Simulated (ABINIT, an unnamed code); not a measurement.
Planning a run of ABINIT 10.8.3 on RbCdF3 (Pm-3m). The input:

```
acell 3*1.0 Angstrom
rprim 
  4.424980730000 0.000000000000 0.000000000000
  0.000000000000 4.424980730000 0.000000000000
  0.000000000000 0.000000000000 4.424980730000
ntypat 3
znucl 37 48 9
natom 5
typat 1 2 3 3 3
xred 
  0.000000000000 0.000000000000 0.000000000000
  0.500000000000 0.500000000000 0.500000000000
  0.000000000000 0.500000000000 0.500000000000
  0.500000000000 0.000000000000 0.500000000000
  0.500000000000 0.500000000000 0.000000000000
pp_dirpath "pseudos"
pseudos "Rb.upf, Cd.upf, F.upf"
ecut 47
ngkpt 4 4 4
nshiftk 1
shiftk 0.11 0.21 0.31
kptopt 3
chksymbreak 0
istwfk *1
occopt 1
irdwfk 1
optdriver 99
bs_calctype 1
mbpt_sciss 3.606 eV
bs_loband 12
nband 28
bs_exchange_term 1
bs_coulomb_term 21
bs_coupling 0
bs_algorithm 2
bs_freq_mesh 0 14 0.1 eV
zcut 0.15 eV
ecuteps 3
ecutwfn 23.5
inclvkb 2
mdf_epsinf 2.5
irdden 1
bs_haydock_niter 300
bs_haydock_tol -0.02 0
indata_prefix "in"
outdata_prefix "out"
tmpdata_prefix "tmp"
```

```sh
OMP_NUM_THREADS=1 mpirun -n 4 abinit run.abi > log
```

Q: Estimate wall time and host memory on 4 MPI ranks of Intel Xeon Platinum 8488C (Sapphire Rapids), shared host.

It took 2.5 min; on shared hardware allow 74 s to 5 min. Peak host memory was 2.2 GiB.

The kernel grows as the square of the matrix size, and full diagonalisation as its cube.

[Paths, hosts, dates, memory and timing lines, banners, echoed tables and standing remarks are left out of the program output.]

[Logs are printed without paths, hosts, clocks, repeated set-up lines and the standing remarks that a program may print on its own settings, such as how far it seeks lower states.]

[Runs of the session that timed out or met a known fault of the program may be left out.]

[Hosts, paths, dates, database ids (printed as entryN), source tags and the programs' standing remarks are cut or masked in the printed files.]

[G0W0 gaps are taken among the corrected bands and points alone; a level outside them can change the order at an edge.]

[Where the unnamed code stands beside ABINIT at settings called matched, ABINIT's density can come from a denser mesh and the files from another edition; pairs whose starting gaps differed by over 0.03 eV were left out, so agreement reads better than it is.]
